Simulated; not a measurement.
Records of electronic-structure calculations.

```cif
data_al2zno4
_symmetry_space_group_name_H-M 'Fd-3m:1'
_symmetry_Int_Tables_number 227
_cell_length_a 8.0854
_cell_length_b 8.0854
_cell_length_c 8.0854
_cell_angle_alpha 90.000
_cell_angle_beta 90.000
_cell_angle_gamma 90.000
_cell_volume 528.57
loop_
_atom_site_label
_atom_site_type_symbol
_atom_site_symmetry_multiplicity
_atom_site_Wyckoff_symbol
_atom_site_fract_x
_atom_site_fract_y
_atom_site_fract_z
_atom_site_occupancy
Al1 Al 16 d 0.12500 0.62500 0.12500 1
Zn1 Zn 8 a 0.25000 0.25000 0.25000 1
O1 O 32 e 0.38940 0.38940 0.38940 1
_calc_subject 'Al2ZnO4 (Gahnite): band gap by G0W0 on LDA'
_calc_method 'DFT, LDA, plane waves, PAW; PAW set soft_1 (and 1 further level or step)'
_calc_program 'unnamed code'
_calc_settings_of_one_run 'cutoff 420 eV, 6×6×6 k-mesh, smearing width 0.02 eV, PAW set soft 1'
_calc_cost '2 runs, 40 s in all on 1 × NVIDIA H100 80GB HBM3 (shared by 6 runs) with 3 threads of AMD EPYC 7R13 (Zen 3), shared host (the runs of this entry)'
_calc_notes 'The cell and positions come from the Crystallography Open Database and are kept as given unless a step says otherwise.'
_calc_lda_gap_over_mesh_and_path '4.015 eV, from k = (0.075, 0.075, 0.150) to k = Γ'
_calc_g0w0_lda_gap_over_all_8_irreducible_mesh_points '6.590 eV, direct, at k = Γ'
_calc_gw_settings '4×4×4 mesh, 724 empty bands, screening to 180 eV, PAW set soft_1 files'
_calc_known_limits 'finite bands, screening cutoff and k mesh; no spin-orbit coupling in G0W0; d shells not analysed'
```

[Paths, hosts, dates, memory and timing lines, banners, echoed tables and standing remarks are left out of the program output.]

[Logs are printed without paths, hosts, clocks, repeated set-up lines and the standing remarks that a program may print on its own settings, such as how far it seeks lower states.]

[Runs of the session that timed out or met a known fault of the program may be left out.]

[Cells called generated may have been cut or substituted from an entry of the Crystallography Open Database or the Materials Project.]

[Hosts, paths, dates, database ids (printed as entryN), source tags and the programs' standing remarks are cut or masked in the printed files.]
